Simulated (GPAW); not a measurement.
# Near-edge structure at the Si K edge of SiC (Moissanite 3C, F-43m), part 3 of 3

Aim: the dependence of the Si K near-edge features of SiC (Moissanite 3C, F-43m) on volume.

GPAW 26.7.0; X-ray absorption from dipole matrix elements to empty bands, plane-wave PAW PBE.

So far. Step 4 (Spectrum with FCH, Si atom 1): The hole costs E(hole) − E(ground) = 1842.93 eV, and the lowest empty level of the hole cell on the spectrum's mesh lies at 9.57 eV, which puts the zero at 1852.49 eV. One term is added: -14.97 eV, since the hole is spin-paired here and a spin-polarised one costs that much less in the free atom (computed apart). The photon energy is then 1837.52 eV. The tabulated edge of the element is 1839 eV.

## Step 8: Spectrum with FCH, Si atom 1

Shorter bonds are expected to push antibonding states and scattering resonances up, and longer ones down; the cell is scaled to test that.

Changed against the first core-hole run: volume scale from 1 to 0.97.

xas.py

```python
import numpy as np
from ase import Atoms
from ase.parallel import parprint, paropen
from gpaw import GPAW, PW, FermiDirac, Mixer, MixerDif, setup_paths
from gpaw.test import gen
setup_paths.insert(0, '.')
gen('Si', name='fch1s', xcname='PBE', corehole=(1, 0, 1), write_xml=True)
from gpaw.mpi import world
world.barrier()

atoms = Atoms('Si8C8',
    cell=[[0, 4.31397679, 4.31397679],
     [4.31397679, 0, 4.31397679],
     [4.31397679, 4.31397679, 0]],
    scaled_positions=[[0, 0, 0],
     [0, 0, 0.5],
     [0, 0.5, 0],
     [0.5, 0, 0],
     [0, 0.5, 0.5],
     [0.5, 0, 0.5],
     [0.5, 0.5, 0],
     [0.5, 0.5, 0.5],
     [0.375, 0.375, 0.375],
     [0.375, 0.375, 0.875],
     [0.375, 0.875, 0.375],
     [0.875, 0.375, 0.375],
     [0.375, 0.875, 0.875],
     [0.875, 0.375, 0.875],
     [0.875, 0.875, 0.375],
     [0.875, 0.875, 0.875]],
    pbc=True)
atoms.calc = calc = GPAW(legacy_gpaw=True, mode=PW(430, force_complex_dtype=True), xc='PBE', setups={0: 'fch1s'},
    kpts={'size': (4, 4, 4), 'gamma': True}, occupations=FermiDirac(0.02),
    charge=0, mixer=Mixer(0.1, 5, 50), maxiter=150,
    convergence={'density': 0.0001, 'eigenstates': 1e-6}, txt='scf.txt')
energy = atoms.get_potential_energy() + calc.get_reference_energy()
ef = calc.get_fermi_level()
out = dict(energy=energy, fermi=ef, forces=atoms.get_forces().tolist())
parprint(f'all-electron energy {energy:.4f} eV, Fermi level {ef:.4f} eV')
ev = np.array([[calc.get_eigenvalues(k, s) for k in range(len(calc.get_ibz_k_points()))] for s in range(calc.get_number_of_spins())])
out['homo'], out['lumo'], out['counts'] = ev[ev < ef].max(), ev[ev > ef].min(), sorted(set((ev < ef).sum((0, 2)).tolist()))
out['filled'] = (ev[:, 0] < ef).sum(1).tolist()

from ase.units import Ha
from gpaw.xas import dipole_matrix_elements
nb = int(calc.get_number_of_electrons() / 2) + 98
top, nb = nb, nb + 8 + nb // 12
nscf = calc.fixed_density(kpts={'size': (5, 5, 5), 'gamma': True}, nbands=nb,
    convergence={'bands': top, 'eigenstates': 5e-3}, maxiter=60, txt='nscf.txt')
cell = atoms.cell.array
ops = [cell.T @ U.T @ np.linalg.inv(cell.T) for U in nscf.wfs.kd.symmetry.op_scc]
filled = [32]  # bands filled in the ground state, by spin
E = np.arange(-6, 34, 0.1)
fwhm = np.interp(E, [4, 25], [0.9, 3.5])
Y, X, zero, highest = 0, 0, 1e9, 1e9
for spin in range(nscf.get_number_of_spins()):
    wfs = nscf.wfs
    mine = wfs.bd.get_slice()  # this rank's bands
    A = dipole_matrix_elements(wfs.setups[0])
    eps = np.zeros((wfs.kd.nibzkpts, nb))
    d = np.zeros((3, A.shape[1], wfs.kd.nibzkpts, nb), complex)
    for kpt in wfs.kpt_u:
        if kpt.s == spin and 0 in kpt.P_ani:
            eps[kpt.k, mine] = kpt.eps_n * Ha
            d[:, :, kpt.k, mine] = (kpt.weight * wfs.nspins / 2) ** 0.5 * np.inner(A, kpt.P_ani[0])
    world.sum(eps)
    world.sum(d)
    T = np.einsum('amkn,bmkn->abkn', d, d.conj()).real
    T = sum(np.einsum('ai,ijkn,bj->abkn', R, T, R) for R in ops) / len(ops)
    empty = np.ones_like(eps, bool) & (np.arange(nb) >= filled[spin])
    zero, highest = min(zero, eps[empty].min()), min(highest, eps[:, top - 1].min())
    lines = [(eps, T, empty)] if spin == 0 else lines + [(eps, T, empty)]
for eps, T, empty in lines:
    f = np.einsum('aakn->akn', T).reshape(3, -1)
    x = eps.ravel() - zero
    w = np.interp(x, E, fwhm) / 2.35482
    g = np.exp(-0.5 * ((E[:, None] - x) / w) ** 2) / (w * (2 * np.pi) ** 0.5)
    Y = Y + (f * empty.ravel()) @ g.T
    X = X + (f * ~empty.ravel()) @ g.T
out.update(E=E.round(2).tolist(), xas=Y.tolist(), xes=X.tolist(), zero=zero, valid=highest - zero, nk=len(eps), nb=nb)
for i in range(0, len(E), 10):
    parprint(f'{E[i]:7.2f}', *(f'{v:10.3e}' for v in Y[:, i]))
import json
with paropen('out.json', 'w') as f:
    json.dump(out, f)
```

Launch:

```sh
OMP_NUM_THREADS=1 mpirun -n 4 gpaw python xas.py
```

Numbers of over 12 decimals in the logs are rounded to 6 here.

Output:

```text
Input parameters:
  convergence: {density: 0.0001,
                eigenstates: 1e-06}
  kpts: {gamma: True,
         size: (4, 4, 4)}
  maxiter: 150
  mixer: {backend: pulay,
          beta: 0.1,
          method: separate,
          nmaxold: 5,
          weight: 50}
  mode: {ecut: 430.0,
         force_complex_dtype: True,
         name: pw}
  occupations: {fixmagmom: False,
                name: fermi-dirac,
[...]
*p    :     0.471994
*d    :     0.000000
--------------------------------

Diagonalizing with gridspacing h=0.050

state   all-electron     PAW
-------------------------------
3s:      -0.832019    -0.832268
3p:      -0.528006    -0.528057
*d:                   -0.145245
*f:                   -0.019937
-------------------------------
all-electron energy -69588.4716 eV, Fermi level 9.3483 eV
[...]
32.00  3.662e-06  3.662e-06  3.662e-06
  33.00  3.217e-06  3.217e-06  3.217e-06
[key lines of the parts left out:]
Converged after 16 iterations.
Dipole moment: (11.204339, 11.204339, 11.204339) |e|*Ang
Free energy:   -138.100230
Fermi level: 9.34829
```

Run time: 41 s. Hardware: 4 MPI ranks of Arm Neoverse V1, shared host; peak memory 0.27 GiB.

```tsv
E (eV)	first run	this run
-2.0	0.00	0.00
-1.0	0.00	0.00
0.0	0.05	0.05
1.0	0.40	0.34
2.0	0.98	0.89
3.0	0.78	0.80
4.0	1.78	1.63
5.0	2.06	1.82
6.0	2.52	2.84
7.0	1.04	1.28
8.0	0.89	0.93
9.0	0.72	0.79
10.0	0.72	0.72
11.0	0.83	0.84
12.0	0.64	0.78
13.0	0.41	0.49
14.0	0.41	0.42
15.0	0.41	0.42
16.0	0.46	0.40
17.0	0.85	0.61
18.0	1.53	1.20
19.0	1.82	1.82
20.0	1.36	1.76
21.0	0.79	1.17
22.0	0.53	0.71
23.0	0.44	0.53
24.0	0.43	0.47
25.0	0.47	0.48
26.0	0.52	0.52
27.0	0.58	0.58
```

Against the first run the r.m.s. difference is 17 %. A shift of +0.2 eV leaves 10 %. The highest intensity below 16 eV goes from 5.6 eV (2.85) to 5.9 eV (2.88).

The photon energy of the zero moves by -0.12 eV.

## Step 9: Reference energy of the supercell

The cell changes for the next run, so it gets a reference energy of its own.

The cell differs from the one that the last finished run ended in (a 6.101 → 6.224 Å, b 6.101 → 6.224 Å, c 6.101 → 6.224 Å).

scf.py

```python
import numpy as np
from ase import Atoms
from ase.parallel import parprint, paropen
from gpaw import GPAW, PW, FermiDirac, Mixer, MixerDif, setup_paths
from gpaw.test import gen
setup_paths.insert(0, '.')
gen('Si', name='nch1s', xcname='PBE', corehole=(1, 0, 0), write_xml=True)
from gpaw.mpi import world
world.barrier()

atoms = Atoms('Si8C8',
    cell=[[0, 4.40115132, 4.40115132],
     [4.40115132, 0, 4.40115132],
     [4.40115132, 4.40115132, 0]],
    scaled_positions=[[0, 0, 0],
     [0, 0, 0.5],
     [0, 0.5, 0],
     [0.5, 0, 0],
     [0, 0.5, 0.5],
     [0.5, 0, 0.5],
     [0.5, 0.5, 0],
     [0.5, 0.5, 0.5],
     [0.375, 0.375, 0.375],
     [0.375, 0.375, 0.875],
     [0.375, 0.875, 0.375],
     [0.875, 0.375, 0.375],
     [0.375, 0.875, 0.875],
     [0.875, 0.375, 0.875],
     [0.875, 0.875, 0.375],
     [0.875, 0.875, 0.875]],
    pbc=True)
atoms.calc = calc = GPAW(legacy_gpaw=True, mode=PW(430, force_complex_dtype=True), xc='PBE', setups={0: 'nch1s'},
    kpts={'size': (4, 4, 4), 'gamma': True}, occupations=FermiDirac(0.02),
    charge=0, mixer=Mixer(0.1, 5, 50), maxiter=150,
    convergence={'density': 0.0001, 'eigenstates': 1e-6}, txt='scf.txt')
energy = atoms.get_potential_energy() + calc.get_reference_energy()
ef = calc.get_fermi_level()
out = dict(energy=energy, fermi=ef, forces=atoms.get_forces().tolist())
parprint(f'all-electron energy {energy:.4f} eV, Fermi level {ef:.4f} eV')
ev = np.array([[calc.get_eigenvalues(k, s) for k in range(len(calc.get_ibz_k_points()))] for s in range(calc.get_number_of_spins())])
out['homo'], out['lumo'], out['counts'] = ev[ev < ef].max(), ev[ev > ef].min(), sorted(set((ev < ef).sum((0, 2)).tolist()))
out['filled'] = (ev[:, 0] < ef).sum(1).tolist()
import json
with paropen('out.json', 'w') as f:
    json.dump(out, f)
```

Launch:

```sh
OMP_NUM_THREADS=1 mpirun -n 4 gpaw python scf.py
```

Output:

```text
Input parameters:
  convergence: {density: 0.0001,
                eigenstates: 1e-06}
  kpts: {gamma: True,
         size: (4, 4, 4)}
  maxiter: 150
  mixer: {backend: pulay,
          beta: 0.1,
          method: separate,
          nmaxold: 5,
          weight: 50}
  mode: {ecut: 430.0,
         force_complex_dtype: True,
         name: pw}
  occupations: {fixmagmom: False,
                name: fermi-dirac,
[...]
--------------------------------
3s(2) :    -0.397334     1.109262
*s    :     0.602666
3p(2) :    -0.149969     1.005769
*p    :     0.850031
*d    :     0.000000
--------------------------------

Diagonalizing with gridspacing h=0.050

state   all-electron     PAW
-------------------------------
3s:      -0.397334    -0.397486
3p:      -0.149969    -0.150100
*d:                    0.031888
*f:                    0.068154
-------------------------------
all-electron energy -71431.2657 eV, Fermi level 8.5921 eV
[key lines of the parts left out:]
Converged after 15 iterations.
Dipole moment: (10.465248, 10.465248, 10.465248) |e|*Ang
Free energy:   -119.486496
Fermi level: 8.59209
```

It took 14 s on 4 MPI ranks; peak memory 0.25 GiB.

Reference energy: -71431.266 eV with the cores included.

## Step 10: Spectrum with FCH, Si atom 1

Shorter bonds are expected to push antibonding states and scattering resonances up, and longer ones down; the cell is scaled to test that.

Changed against the first core-hole run: volume scale from 1 to 1.03.

xas.py, as its differences from that of step 8:

```diff
@@ -11,5 +11,5 @@
 atoms = Atoms('Si8C8',
-    cell=[[0, 4.31397679, 4.31397679],
-     [4.31397679, 0, 4.31397679],
-     [4.31397679, 4.31397679, 0]],
+    cell=[[0, 4.40115132, 4.40115132],
+     [4.40115132, 0, 4.40115132],
+     [4.40115132, 4.40115132, 0]],
     scaled_positions=[[0, 0, 0],
@@ -45,3 +45,3 @@
 from gpaw.xas import dipole_matrix_elements
-nb = int(calc.get_number_of_electrons() / 2) + 98
+nb = int(calc.get_number_of_electrons() / 2) + 104
 top, nb = nb, nb + 8 + nb // 12
```

Launch:

```sh
OMP_NUM_THREADS=1 mpirun -n 4 gpaw python xas.py
```

Output:

```text
Input parameters:
  convergence: {density: 0.0001,
                eigenstates: 1e-06}
  kpts: {gamma: True,
         size: (4, 4, 4)}
  maxiter: 150
  mixer: {backend: pulay,
          beta: 0.1,
          method: separate,
          nmaxold: 5,
          weight: 50}
  mode: {ecut: 430.0,
         force_complex_dtype: True,
         name: pw}
  occupations: {fixmagmom: False,
                name: fermi-dirac,
[...]
*p    :     0.471994
*d    :     0.000000
--------------------------------

Diagonalizing with gridspacing h=0.050

state   all-electron     PAW
-------------------------------
3s:      -0.832019    -0.832268
3p:      -0.528006    -0.528057
*d:                   -0.145245
*f:                   -0.019937
-------------------------------
all-electron energy -69587.9167 eV, Fermi level 8.6663 eV
[...]
32.00  3.305e-06  3.305e-06  3.305e-06
  33.00  2.739e-06  2.739e-06  2.739e-06
[key lines of the parts left out:]
Converged after 15 iterations.
Dipole moment: (11.038040, 11.038040, 11.038040) |e|*Ang
Free energy:   -137.545309
Fermi level: 8.66634
```

The job ended after 43 s (4 MPI ranks; peak memory 0.28 GiB; 2.8 min of CPU time).

```tsv
E (eV)	first run	this run
-2.0	0.00	0.00
-1.0	0.00	0.00
0.0	0.05	0.06
1.0	0.40	0.47
2.0	0.98	1.06
3.0	0.78	0.82
4.0	1.78	1.80
5.0	2.06	2.42
6.0	2.52	2.04
7.0	1.04	0.95
8.0	0.89	0.85
9.0	0.72	0.69
10.0	0.72	0.73
11.0	0.83	0.78
12.0	0.64	0.52
13.0	0.41	0.37
14.0	0.41	0.42
15.0	0.41	0.43
16.0	0.46	0.59
17.0	0.85	1.16
18.0	1.53	1.73
19.0	1.82	1.58
20.0	1.36	0.97
21.0	0.79	0.56
22.0	0.53	0.43
23.0	0.44	0.40
24.0	0.43	0.42
25.0	0.47	0.47
26.0	0.52	0.53
```

The scaled spectrum changes by 16 % r.m.s. A shift of -0.2 eV leaves 8 %. The highest intensity below 16 eV goes from 5.6 eV (2.85) to 5.4 eV (2.87).

The photon energy of the zero moves by +0.11 eV.

## Step 11: Supercell without a hole, the energy reference

The cell changes for the next run, so it gets a reference energy of its own.

The cell differs from the one that the last finished run ended in (a 6.224 → 6.284 Å, b 6.224 → 6.284 Å, c 6.224 → 6.284 Å).

scf.py, as its differences from that of step 9:

```diff
@@ -11,5 +11,5 @@
 atoms = Atoms('Si8C8',
-    cell=[[0, 4.40115132, 4.40115132],
-     [4.40115132, 0, 4.40115132],
-     [4.40115132, 4.40115132, 0]],
+    cell=[[0, 4.44347268, 4.44347268],
+     [4.44347268, 0, 4.44347268],
+     [4.44347268, 4.44347268, 0]],
     scaled_positions=[[0, 0, 0],
```

Launch:

```sh
OMP_NUM_THREADS=1 mpirun -n 4 gpaw python scf.py
```

Output:

```text
Input parameters:
  convergence: {density: 0.0001,
                eigenstates: 1e-06}
  kpts: {gamma: True,
         size: (4, 4, 4)}
  maxiter: 150
  mixer: {backend: pulay,
          beta: 0.1,
          method: separate,
          nmaxold: 5,
          weight: 50}
  mode: {ecut: 430.0,
         force_complex_dtype: True,
         name: pw}
  occupations: {fixmagmom: False,
                name: fermi-dirac,
[...]
--------------------------------
3s(2) :    -0.397334     1.109262
*s    :     0.602666
3p(2) :    -0.149969     1.005769
*p    :     0.850031
*d    :     0.000000
--------------------------------

Diagonalizing with gridspacing h=0.050

state   all-electron     PAW
-------------------------------
3s:      -0.397334    -0.397486
3p:      -0.149969    -0.150100
*d:                    0.031888
*f:                    0.068154
-------------------------------
all-electron energy -71431.1347 eV, Fermi level 8.2674 eV
[key lines of the parts left out:]
Converged after 13 iterations.
Dipole moment: (10.368497, 10.368497, 10.368497) |e|*Ang
Free energy:   -119.355502
Fermi level: 8.26743
```

Run time: 12 s. Hardware: 4 MPI ranks; peak memory 0.26 GiB; 49 s of CPU time.

Reference energy: -71431.135 eV with the cores included.

## Step 12: Spectrum with FCH, Si atom 1

Shorter bonds are expected to push antibonding states and scattering resonances up, and longer ones down; the cell is scaled to test that.

Changed against the first core-hole run: volume scale from 1 to 1.06.

xas.py, as its differences from that of step 10:

```diff
@@ -11,5 +11,5 @@
 atoms = Atoms('Si8C8',
-    cell=[[0, 4.40115132, 4.40115132],
-     [4.40115132, 0, 4.40115132],
-     [4.40115132, 4.40115132, 0]],
+    cell=[[0, 4.44347268, 4.44347268],
+     [4.44347268, 0, 4.44347268],
+     [4.44347268, 4.44347268, 0]],
     scaled_positions=[[0, 0, 0],
@@ -45,3 +45,3 @@
 from gpaw.xas import dipole_matrix_elements
-nb = int(calc.get_number_of_electrons() / 2) + 104
+nb = int(calc.get_number_of_electrons() / 2) + 107
 top, nb = nb, nb + 8 + nb // 12
```

Launch:

```sh
OMP_NUM_THREADS=1 mpirun -n 4 gpaw python xas.py
```

Output:

```text
Input parameters:
  convergence: {density: 0.0001,
                eigenstates: 1e-06}
  kpts: {gamma: True,
         size: (4, 4, 4)}
  maxiter: 150
  mixer: {backend: pulay,
          beta: 0.1,
          method: separate,
          nmaxold: 5,
          weight: 50}
  mode: {ecut: 430.0,
         force_complex_dtype: True,
         name: pw}
  occupations: {fixmagmom: False,
                name: fermi-dirac,
[...]
*p    :     0.471994
*d    :     0.000000
--------------------------------

Diagonalizing with gridspacing h=0.050

state   all-electron     PAW
-------------------------------
3s:      -0.832019    -0.832268
3p:      -0.528006    -0.528057
*d:                   -0.145245
*f:                   -0.019937
-------------------------------
all-electron energy -69587.3843 eV, Fermi level 8.3324 eV
[...]
32.00  3.074e-06  3.074e-06  3.074e-06
  33.00  2.554e-06  2.554e-06  2.554e-06
[key lines of the parts left out:]
Converged after 16 iterations.
Dipole moment: (10.958171, 10.958171, 10.958171) |e|*Ang
Free energy:   -137.012923
Fermi level: 8.33242
```

The job ended after 41 s (4 MPI ranks; peak memory 0.29 GiB; 2.7 min of CPU time).

```tsv
E (eV)	first run	this run
-2.0	0.00	0.00
-1.0	0.00	0.00
0.0	0.05	0.06
1.0	0.40	0.55
2.0	0.98	1.13
3.0	0.78	0.93
4.0	1.78	1.76
5.0	2.06	2.77
6.0	2.52	1.55
7.0	1.04	0.94
8.0	0.89	0.81
9.0	0.72	0.68
10.0	0.72	0.74
11.0	0.83	0.71
12.0	0.64	0.42
13.0	0.41	0.37
14.0	0.41	0.44
15.0	0.41	0.48
16.0	0.46	0.81
17.0	0.85	1.47
18.0	1.53	1.73
19.0	1.82	1.23
20.0	1.36	0.67
21.0	0.79	0.44
22.0	0.53	0.39
23.0	0.44	0.39
24.0	0.43	0.43
25.0	0.47	0.49
26.0	0.52	0.55
27.0	0.58	0.59
```

The scaled spectrum changes by 30 % r.m.s. A shift of -0.6 eV leaves 15 %. The highest intensity below 16 eV goes from 5.6 eV (2.85) to 5.2 eV (2.91).

The photon energy of the zero moves by +0.22 eV.

## Step 13: The volumes side by side

```tsv
volume	nearest distance (Å)	shift of the zero (eV)	maximum 1 (eV above own zero)	maximum 2 (eV above own zero)	maximum 3 (eV above own zero)	maximum 4 (eV above own zero)
0.94	1.849	-0.25	2.6	4.5	6.1	20.0
0.97	1.868	-0.12	2.4	4.3	5.9	19.4
1	1.887	+0.00	2.3	4.1	5.6	18.9
1.03	1.906	+0.11	2.2	4.0	5.4	18.3
1.06	1.924	+0.22	2.0	3.8	5.2	17.8
```

The curves, each shifted by its zero's change so that they share one photon-energy axis, counted from the zero at V × 1:

```tsv
E (eV)	V × 0.94	V × 0.97	V × 1	V × 1.03	V × 1.06
-2.0	0.00	0.00	0.00	0.00	0.00
-1.0	0.00	0.00	0.00	0.00	0.00
0.0	0.08	0.06	0.05	0.04	0.03
1.0	0.45	0.42	0.40	0.38	0.38
2.0	0.95	0.96	0.98	1.02	1.06
3.0	0.75	0.76	0.78	0.81	0.86
4.0	1.75	1.76	1.78	1.78	1.78
5.0	1.92	1.96	2.06	2.21	2.42
6.0	2.88	2.72	2.52	2.28	2.02
7.0	1.37	1.17	1.04	0.97	0.95
8.0	0.97	0.92	0.89	0.87	0.86
9.0	0.83	0.76	0.72	0.70	0.69
10.0	0.74	0.73	0.72	0.71	0.71
11.0	0.87	0.85	0.83	0.79	0.75
12.0	0.85	0.75	0.64	0.55	0.47
13.0	0.56	0.47	0.41	0.37	0.36
14.0	0.44	0.42	0.41	0.42	0.43
15.0	0.43	0.42	0.41	0.42	0.46
16.0	0.39	0.41	0.46	0.56	0.70
17.0	0.52	0.66	0.85	1.08	1.33
18.0	1.03	1.29	1.53	1.69	1.74
19.0	1.75	1.86	1.82	1.64	1.37
20.0	1.96	1.70	1.36	1.03	0.76
21.0	1.48	1.10	0.79	0.59	0.47
22.0	0.92	0.68	0.53	0.44	0.39
23.0	0.64	0.52	0.44	0.40	0.39
24.0	0.54	0.47	0.43	0.42	0.42
25.0	0.52	0.48	0.47	0.47	0.48
26.0	0.55	0.53	0.52	0.53	0.54
```

## Step 14: Outcome

* absorber and edge: Si K, atom 1 of the ground-state input (counted from 1)
* surroundings: 4 C at 1.89 Å (tetrahedral, site symmetry -43m)
* highest intensity below 16 eV: 5.6 eV above the zero, height 2.85
* photon energy of the zero, with the added terms: 1837.5 eV (raw 1852.5 eV; uncertain by a few eV)

In words: From V × 0.94 to V × 1.06 the nearest distance grows by 0.076 Å and the zero moves by +0.47 eV. Above their own zero, the maxima move from 2.6 to 2.0 eV, from 4.5 to 3.8 eV, from 6.1 to 5.2 eV and from 20.0 to 17.8 eV. The one highest in energy moves most, in the direction that the rule ΔE·R² ≈ constant for scattering resonances gives. The Si K edge of atom 1, with 4 C at 1.89 Å (tetrahedral, site symmetry -43m), has its highest intensity of the first 16 eV at 5.6 eV above the zero, near 1843 eV in photon energy (uncertain by a few eV), 2.9 times the mean level of the first 20 eV (Gaussian full width 0.9 eV up to 4 eV, rising linearly to 3.5 eV at 25 eV). The holes are only 6.2 Å apart, so the shape is probably not converged with cell size; no larger cell was run here. The mesh is coarse (0.25 Å⁻¹ between points), so small maxima may be mesh ripples. Lifetime broadening is put in by hand, and intensities beyond about 20 eV depend on it and on the partial waves; weight that the partial waves miss at high energy is lost. The structure is a published determination, not relaxed.

[Banner, clock and machine lines of the logs are left out without a mark of their own.]

[Logs are printed without paths, hosts, clocks, repeated set-up lines and the standing remarks that a program may print on its own settings, such as how far it seeks lower states.]

[Hosts, paths, dates, database ids (printed as entryN), source tags and the programs' standing remarks are cut or masked in the printed files.]

[Lists of maxima count a maximum above −3 eV only where it reaches 4 % of the highest in the window and stands out from its surroundings by 2 % of it (1.5 % where it reaches 55 %); shoulders and weaker maxima are passed over, and of the rest the first, up to two pre-edge ones and the few strongest are named.]
